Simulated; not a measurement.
# TbZn with antiparallel moments: unfolded bands, part 2 of 2

Wanted: the spectral function A(k,E) of TbZn with antiparallel moments along the parent's path. Spin–orbit coupling is left out of the bands unless a step names it.

DFT, LDA+U, plane-wave PAW, default files, scalar-relativistic.

So far: The starting structure; Effective bands.

In doubt: a part-filled 4f shell, where there is one, can sit in one of many states, so energies may not be the lowest and differences between runs may mislead; derivatives with an open 4f shell can jump between states, which bears on forces and vibrations.

## (2) Effective bands (continued)

Maxima picked by a test of local sharpness, so broad peaks and shoulders can be missing; peaks within 0.45 eV of a curve's cut are left out. Valence peaks, by row:

```csv
photon energy (eV),binding energy (eV),height (% of the maximum within 13 eV),main shell,its share (%)
21.2,8.7,49.62,Tb 4f,92.85
21.2,7.05,97.71,Zn 3d,86.02
21.2,4.1,50.07,Tb 5d,80.82
21.2,1.1,95.91,Tb 5d,98.44
21.2,0.2,100,Tb 5d,98.14
40.8,23.45,63.9,Tb 5p,99.61
40.8,21.55,67.64,Tb 5p,99.54
40.8,8.75,60.75,Tb 4f,94.62
40.8,7.05,100,Zn 3d,93.57
40.8,4.25,20.3,Tb 4f,61.13
40.8,1.1,16.58,Tb 5d,93.67
40.8,0.2,17.03,Tb 5d,94.75
1487,23.45,21.49,Tb 5p,99.27
1487,21.55,22.76,Tb 5p,99.13
1487,8.75,100,Tb 4f,97.84
1487,7.75,39.05,Tb 4f,72.8
1487,7.05,73.75,Zn 3d,88.7
1487,4.25,24.95,Tb 4f,84.68
1487,1.1,5.566,Tb 5d,75.7
1487,0.25,5.386,Tb 5d,80.88
5950,23.45,344.7,Tb 5p,99.82
5950,21.55,364.7,Tb 5p,99.78
5950,8.75,100,Tb 4f,95.92
5950,7.75,40.5,Tb 4f,68.83
5950,7.05,76.77,Zn 3d,80.6
5950,4.2,50.45,Tb 4f,39.55
5950,1.15,33.7,Tb 5d,69.3
5950,0.25,28.82,Tb 5d,84.33
```

Shapes are the site's partial DOS without matrix elements, which overweights lines from ligand s bands. Table of intensity, Zn L-alpha by emission energy less the core level's binding energy, zero at the Fermi level; read off at these points:

```
emission energy less the core level's binding energy (eV)  intensity, Zn L-alpha (% of the unpolarised maximum)
                                                    -25.0                                                0.0889
                                                    -24.5                                                0.0958
                                                    -24.0                                                 0.105
                                                    -23.5                                                 0.113
                                                    -23.0                                                 0.119
                                                    -22.5                                                 0.126
                                                    -22.0                                                 0.137
                                                    -21.5                                                 0.147
                                                    -21.0                                                 0.153
                                                    -20.5                                                 0.159
                                                    -20.0                                                 0.168
                                                    -19.5                                                 0.180
                                                    -19.0                                                 0.195
                                                    -18.5                                                 0.211
                                                    -18.0                                                 0.230
                                                    -17.5                                                 0.253
                                                    -17.0                                                 0.278
                                                    -16.5                                                 0.308
                                                    -16.0                                                 0.343
                                                    -15.5                                                 0.385
                                                    -15.0                                                 0.435
                                                    -14.5                                                 0.495
                                                    -14.0                                                 0.568
                                                    -13.5                                                 0.659
                                                    -13.0                                                 0.773
                                                    -12.5                                                 0.921
                                                    -12.0                                                  1.11
                                                    -11.5                                                  1.38
                                                    -11.0                                                  1.74
                                                    -10.5                                                  2.28
                                                    -10.0                                                  3.10
                                                     -9.5                                                  4.47
                                                     -9.0                                                  6.97
                                                     -8.5                                                  12.1
                                                     -8.0                                                  24.9
                                                     -7.5                                                  61.4
                                                     -7.0                                                  99.0
                                                     -6.5                                                  53.3
                                                     -6.0                                                  21.7
                                                     -5.5                                                  10.9
                                                     -5.0                                                  6.53
                                                     -4.5                                                  4.46
                                                     -4.0                                                  3.27
                                                     -3.5                                                  2.37
                                                     -3.0                                                  1.78
                                                     -2.5                                                  1.43
                                                     -2.0                                                  1.23
                                                     -1.5                                                  1.10
                                                     -1.0                                                 0.994
                                                     -0.5                                                 0.884
                                                      0.0                                                 0.725
                                                      0.5                                                 0.542
                                                      1.0                                                 0.452
```

The spectra weight each projected shell by its atomic cross section (Dirac–Hartree–Slater) and angular factor, for linear light with the analyser at 10° from the polarisation. Broadening, on top of any smearing of the DOS itself: a Gaussian of 0.1 eV and a Lorentzian of 0.2 eV plus 0.05 times the binding energy (full widths), Fermi edge at 20 K. Curves are cut 10 eV under the photon energy, above any shell that the free atom's threshold puts out of reach, or at the lower edge of the window: 11.2 eV at 21.2 eV, 25.4 eV at 40.8 eV, 25.4 eV at 1486.7 eV and 25.4 eV at 5950 eV. A star in tables and legends marks shells that hold the states left over by the projection (0.9 % of the filled ones), a stand-in for orbitals that the files don't project on. Dipole terms alone, which is rough above 3 keV; no background, satellites or final-state effects.

How the area divides among the shells (%):

```csv
shell,21.2 eV,40.8 eV,1486.7 eV,5950 eV
Tb 5p,0.0,52.7,27.0,80.0
Tb 5d,63.0,9.3,3.9,4.0
Tb 4f,16.4,18.0,46.9,8.4
Zn 4s,0.2,0.3,1.0,2.6
Zn 3d,19.9,19.6,20.9,3.6
```

Cross sections used, in Mb an electron:

| shell | 21.2 eV | 40.8 eV | 1486.7 eV | 5950 eV |
| --- | --- | --- | --- | --- |
| Tb 5p | - | 1.1 | 0.0018 | 1.2e-4 |
| Tb 5d | 2.5 | 0.49 | 5.4e-4 | 1.3e-5 |
| Tb 4f | 0.16 | 0.45 | 0.0030 | 1.4e-5 |
| Zn 4s | 0.018 | 0.047 | 4.0e-4 | 2.2e-5 |
| Zn 3d | 0.39 | 0.76 | 0.0011 | 5.4e-6 |

States with weight above 0.08 nearest the zero at R of the zone, within the window kept, -8.9 to 1.9 eV (levels that the program groups as degenerate share a row):

| E (eV) | weight, total | spin |
| --- | --- | --- |
| -2.02 | 2.00 | down |
| -2.02 | 2.00 | up |
| -1.99 | 0.99 | down |
| -1.99 | 0.99 | up |
| -0.36 | 0.99 | down |
| -0.36 | 0.99 | up |
| 1.69 | 1.00 | down |
| 1.69 | 1.00 | up |
| 1.75 | 0.50 | down |
| 1.75 | 0.50 | up |

At this lattice the functional leaves a pressure of -5.4 GPa, which narrows the bands against the functional's own equilibrium. At the Fermi level the DOS is 4.04 states/eV a cell, and on the broadened curves Tb 5d holds 85 % of the total there.

## (3) The host crystal

System of this step: TbZn. Symmetry: Pm-3m, No. 221, cubic system. Conventional cell: a = 3.566 Å, b = 3.566 Å, c = 3.566 Å, α = 90.00°, β = 90.00°, γ = 90.00°. Nearest to Tb lie 8 Zn at 3.09 Å. Nearest to Zn lie 8 Tb at 3.09 Å. Farther neighbours are not listed.

The perfect host is the reference for the supercell.

Input file input.yaml:

```yaml
crystal:
  lattice:
    - [3.566, 0.0, 0.0]
    - [0.0, 3.566, 0.0]
    - [0.0, 0.0, 3.566]
  atoms:
    - { symbol: Tb, position: [0.0, 0.0, 0.0], spin: 6.0 }
    - { symbol: Zn, position: [0.5, 0.5, 0.5] }
magnetization:
  spin_polarized: true
kpoints:
  mp_grid: { grid: [12, 12, 12] }
  band_path:
    path:
      - [[0.0, 0.0, 0.0], [0.0, 0.5, 0.0], [0.5, 0.5, 0.0], [0.0, 0.0, 0.0], [0.5, 0.5, 0.5], [0.0, 0.5, 0.0]]
      - [[0.5, 0.5, 0.5], [0.5, 0.5, 0.0]]
    npoints: 11
scf:
  occupations: { method: fermi_dirac, width: 0.05 }
  n_extra_bands: 12
hamiltonian:
  xc: lda
  pseudopotentials: { kind: paw }
  hubbard: [{ species: Tb, l: f, u_eff: 6 }]
output:
  forces: true
  stress: true
  dos:
    projected: true
    de: 0.05
    e_range: [-30, 12]
    nscf_kmesh: { grid: [16, 16, 16] }
  fatbands: true
```

Command:

```sh
$ dft run input.yaml --threads 2 --pin off --max-ram 6144MiB --backend cpu --events-out ev --progress --plain --runs-dir out
```

Numbers of over 12 decimals in the logs are rounded to 6 here.

The log of the run:

```text
[...]
Crystal: 2 atoms, lattice volume = 45.347 Å³
Basis set: ecut = 420 eV, 895 PW (Γ)
Bands: 28, of which v1, the nominal top of the filled ones, is band 16 counted from 1 (15 counted from 0)
Symmetry: 48 space group operations
[...]
k-points: 84 of 1728
[...]
SCF iter   1: F=—  HF=-12979.444961 eV  |F-HF|=—  |Δ(HF+E_count)|=         —  Δρ=7.38e-2 (↑2.61e-2 ↓7.38e-2)  dr2=2.16e0  dr2_m=6.30e-1  M=6.420 μB ∫|m|=6.420 μB  β_m=0.30  ethr=3.10e-3  ⟨swp⟩=6.0  Hψ=22212  notcnv=0  defer=35
[...]
SCF iter   1: F=—  HF=-12979.983326 eV  |F-HF|=—  |Δ(HF+E_count)|=         —  Δρ=1.92e-2 (↑7.75e-4 ↓1.92e-2)  dr2=2.50e-2  dr2_m=4.01e-2  M=6.623 μB ∫|m|=6.623 μB  ethr=3.23e-6  ⟨swp⟩=9.2  Hψ=27662  notcnv=0  defer=326
iteration 1: the SCF starts in the orbital order of the open f shells that the search before it chose, by its bands or by converging an SCF in each of two, with that order's moments; the next order that was found lies 21 meV higher
[...]
SCF iter   2: F=—  HF=-12979.987594 eV  |F-HF|=—  |Δ(HF+E_count)|=   4.27e-3  Δρ=7.83e-4 (↑7.83e-4 ↓2.50e-4)  dr2=1.70e-4  dr2_m=3.27e-5  M=6.625 μB ∫|m|=6.626 μB  β_m=0.30  ethr=3.23e-6  ⟨swp⟩=3.0  Hψ=13486  notcnv=0
[...]
SCF iter   7: F=-12979.987514 eV  HF=-12979.987514 eV  |F-HF|=5.41e-9  |Δ(HF+E_count)|=   8.19e-8  Δρ=2.86e-6 (↑2.08e-6 ↓2.86e-6)  dr2=5.40e-9  dr2_m=4.13e-10  M=6.625 μB ∫|m|=6.626 μB  ethr=3.23e-10  ⟨swp⟩=5.8  Hψ=16371  notcnv=0
SCF 1 converged in 7 iterations: F = -12979.987514 eV  dr2 = 5.40e-9
[...]
NSCF: frozen V_eff on 68 k-points
[...]
SCF converged after 14 iterations (7 of them in the search for the orbital order of the open f shells)
Magnetization: 6.6254 μB (18.8127 up, 12.1873 down)
Absolute magnetization: 6.6277 μB (∫|ρ↑−ρ↓|, with the PAW one-centre terms)
[...]
Per-site moments (μB) at R_I (Å): [(6.263590, 1.273902), (0.052337, 1.273902)]
Free energy (F): -12979.987514 eV
[...]
Internal energy: -12979.976150 eV  (E = F + TS)
E sigma→0 (E₀):  -12979.981832 eV
Entropy (-TS):   -0.011365 eV (-5.682 meV/atom)
Fermi energy:    12.062385 eV
[...]
--- Stress (GPa, compression-positive) ---
       -5.477772       0.000000       0.000000
        0.000000      -5.477772       0.000000
        0.000000       0.000000      -5.477772
  P = ⅓ Tr σ = -5.4778 GPa (-54.778 kbar)
--- Band table (eV; the first three rows and the last of 168) ---
  k-point 0 ↑: bands = [... 12 lower, 4.8778, 4.8778, 5.0838, 5.0838, 5.0838, 11.5138, 11.5138, 16.3272, ... 8 higher]
  k-point 1 ↑: bands = [... 12 lower, 4.8862, 4.8958, 5.0837, 5.0837, 5.0908, 11.5269, 11.5376, 15.6441, ... 8 higher]
  k-point 2 ↑: bands = [... 12 lower, 4.9279, 5.0833, 5.0833, 5.1093, 5.2016, 11.4500, 11.6046, 14.8386, ... 8 higher]
  k-point 83 ↓: bands = [... 12 lower, 10.3189, 11.8933, 13.8210, 13.8210, 13.8210, 14.1371, 14.1371, 14.1371, ... 8 higher]
Occupation matrices written to <dir>
```

It took 52 s on 2 threads of Arm Neoverse V1, shared host; peak memory 0.57 GiB.

This step gave:

| Quantity | Value |
| --- | --- |
| free energy | -12979.9875 eV |
| energy at zero smearing | -12979.9818 eV |
| smearing term TS | 0.01136 eV |
| Fermi energy | 12.06 eV |
| magnetization | 6.625 μB |
| absolute magnetization | 6.628 μB |
| site moments | 6.264, 0.05234 μB |
| symmetry operations | 48 |
| pressure | -5.478 GPa |
| share of occupied states in no projected shell | 0.0089 of the occupied states in the window |
| DOS at the Fermi level | 1.53 states/eV/cell |

Electronic bands along the path, in eV, zero at the Fermi level; # counts the bands kept:

| point | up #14 | up #15 | up #16 | up #17 | down #8 | down #9 | down #10 | down #11 |
| --- | --- | --- | --- | --- | --- | --- | --- | --- |
| Γ | -0.55 | -0.55 | 4.26 | 4.26 | 0.31 | 0.31 | 1.75 | 1.75 |
| 0.55 of the way | -1.25 | -0.34 | 1.93 | 1.93 | -0.67 | 0.58 | 1.67 | 1.75 |
| X | -3.73 | -0.15 | 1.15 | 1.15 | -3.21 | 0.82 | 1.71 | 1.76 |
| 0.55 of the way | -2.34 | 0.40 | 0.57 | 1.87 | -1.81 | 0.83 | 1.43 | 1.72 |
| M | -0.32 | -0.02 | -0.02 | 2.62 | 0.40 | 0.40 | 0.50 | 1.73 |
| 0.45 of the way | -1.25 | -0.19 | 0.95 | 2.13 | -0.73 | 0.43 | 1.55 | 1.72 |
| Γ | -0.55 | -0.55 | 4.26 | 4.26 | 0.31 | 0.31 | 1.75 | 1.75 |
| 0.55 of the way | -0.60 | -0.60 | 0.84 | 1.94 | -0.13 | -0.13 | 1.21 | 1.69 |
| R | -2.19 | -2.19 | -0.50 | 5.52 | -1.75 | -1.75 | -0.17 | 1.75 |
| 0.55 of the way | -2.04 | -0.58 | 1.20 | 2.35 | -1.54 | -0.14 | 1.65 | 1.73 |
| X | -3.73 | -0.15 | 1.15 | 1.15 | -3.21 | 0.82 | 1.71 | 1.76 |
| jump to R | -2.19 | -2.19 | -0.50 | 5.52 | -1.75 | -1.75 | -0.17 | 1.75 |
| 0.55 of the way | -1.21 | -1.21 | 1.12 | 2.75 | -0.78 | -0.78 | 1.60 | 1.74 |
| M | -0.32 | -0.02 | -0.02 | 2.62 | 0.40 | 0.40 | 0.50 | 1.73 |

Of the projections kept (Tb s, Tb d, Tb f, Zn s, Zn d, not projected), the largest for each band there; the rest of the weight can lie on other orbitals:

```
point     up #14              up #15              up #16              up #17             down #8             down #9   down #10   down #11
    Γ  Tb d 0.96           Tb d 0.96           Tb d 0.99           Tb d 0.99           Tb d 0.97           Tb d 0.97  Tb f 1.00  Tb f 1.00
    X  Tb d 0.58           Tb d 1.00           Tb d 0.97           Tb d 0.97           Tb d 0.56           Tb d 1.00  Tb f 0.99  Tb d 0.95
    M  Tb d 0.83  not projected 1.00  not projected 1.00           Tb d 0.98  not projected 0.95  not projected 0.95  Tb d 0.81  Tb f 0.99
    Γ  Tb d 0.96           Tb d 0.96           Tb d 0.99           Tb d 0.99           Tb d 0.97           Tb d 0.97  Tb f 1.00  Tb f 1.00
    R  Tb d 0.99           Tb d 0.99           Zn s 1.00  not projected 1.00           Tb d 0.98           Tb d 0.98  Zn s 0.97  Tb f 1.00
    X  Tb d 0.58           Tb d 1.00           Tb d 0.97           Tb d 0.97           Tb d 0.56           Tb d 1.00  Tb f 0.99  Tb d 0.95
```

Recipe: projected DOS times atomic cross section and asymmetry factor (linear light, 54.7° from the polarisation), occupied states only, Fermi edge at 300 K, a Lorentzian width of 0.05 eV growing by 0 eV per eV of binding energy, and a resolution of 0.45 eV. Curves are cut 10 eV under the photon energy, above any shell that the free atom's threshold puts out of reach, or at the lower edge of the window: 11.2 eV at 21.2 eV, 25.1 eV at 150 eV, 25.1 eV at 1486.7 eV, 25.1 eV at 5950 eV and 25.1 eV at 9251.7 eV. Matrix elements of the solid and inelastic losses aren't modelled, nor non-dipole terms, which matter above 3 keV.

How the area divides among the shells (%):

| shell | 21.2 eV | 150 eV | 1486.7 eV | 5950 eV | 9251.7 eV |
| --- | --- | --- | --- | --- | --- |
| Tb 5p | 0.0 | 1.8 | 22.6 | 74.8 | 84.4 |
| Tb 5d | 59.9 | 0.1 | 3.6 | 4.5 | 3.4 |
| Tb 4f | 9.7 | 47.8 | 49.9 | 11.8 | 5.5 |
| Zn 4s | 0.1 | 0.1 | 0.7 | 2.1 | 2.4 |
| Zn 3d | 30.0 | 50.1 | 22.9 | 5.8 | 2.9 |

At this lattice the functional leaves a pressure of -5.5 GPa, which narrows the bands against the functional's own equilibrium. At the Fermi level the DOS is 1.53 states/eV a cell, and on the broadened curves Tb 5d holds 76 % of the total there.

## (4) Outcome

```yaml
least_gap_of_the_main_run_on_its_meshes_and_path: under 0.05 eV or none
weight_of_the_stored_levels_near_the_edges_6_ev_each_way_at_most_held_by_levels_of_under_half_a_state: 7 %, in 1.6 levels a point
strongest_listed_peak_within_13_ev_of_the_zero_at_1486p7_ev: 8.8 eV binding, mostly Tb 4f
strongest_listed_peak_within_13_ev_of_the_zero_at_21p2_ev: 0.2 eV binding, mostly Tb 5d
tb_4f_centre_of_the_filled_part: -8.03 eV (8.0 states an atom)
```

In words: In TbZn with antiparallel moments, 57 % of the unfolded weight of the stored levels near the edges (6 eV each way at most) lies in levels of weight 0.8 or more, which follow one band of the small cell, and 7 % in levels under 0.5 (counting the strongest levels, 40 or so a point); close or degenerate levels can share a band's weight without a visible splitting, and the cell has no clear gap on its mesh. At 21.2 eV the valence spectrum has its highest listed peaks within 10.8 eV at 0.2 eV (Tb 5d), 1.1 eV (Tb 5d), 4.1 eV (Tb 5d), 7.0 eV (Zn 3d) and 8.7 eV (Tb 4f). At 1486.7 eV the valence spectrum has its highest listed peaks within 13 eV at 7.0 eV (Zn 3d), 7.8 eV (Tb 4f) and 8.8 eV (Tb 4f). The shell named is the one with most of the intensity, cross sections included, not always the one with most states there. The state is magnetic, reached from one typed start. Band theory can't give the multiplets or the screened and unscreened peaks that open f shells show in photoemission, so the f part is a rough guide. Spin–orbit coupling is left out, which matters for the heavy atoms here. Point labels of the unfolded spectra are those of the small cell's ideal zone; band tables of other cells use their own zones, and a strained cell shifts the points a little. In an ordered cell, fractional weights come from the new period, which folds the small cell's bands onto each other and mixes them.

[Logs are printed without paths, hosts, clocks, repeated set-up lines and the standing remarks that a program may print on its own settings, such as how far it seeks lower states.]

[Hosts, paths, dates, database ids (printed as entryN), source tags and the programs' standing remarks are cut or masked in the printed files.]

[Maps of the electrostatic potential energy from the program leave out the sawtooth potential of an applied field or a dipole correction, so their vacuum need not be flat; work functions include it.]
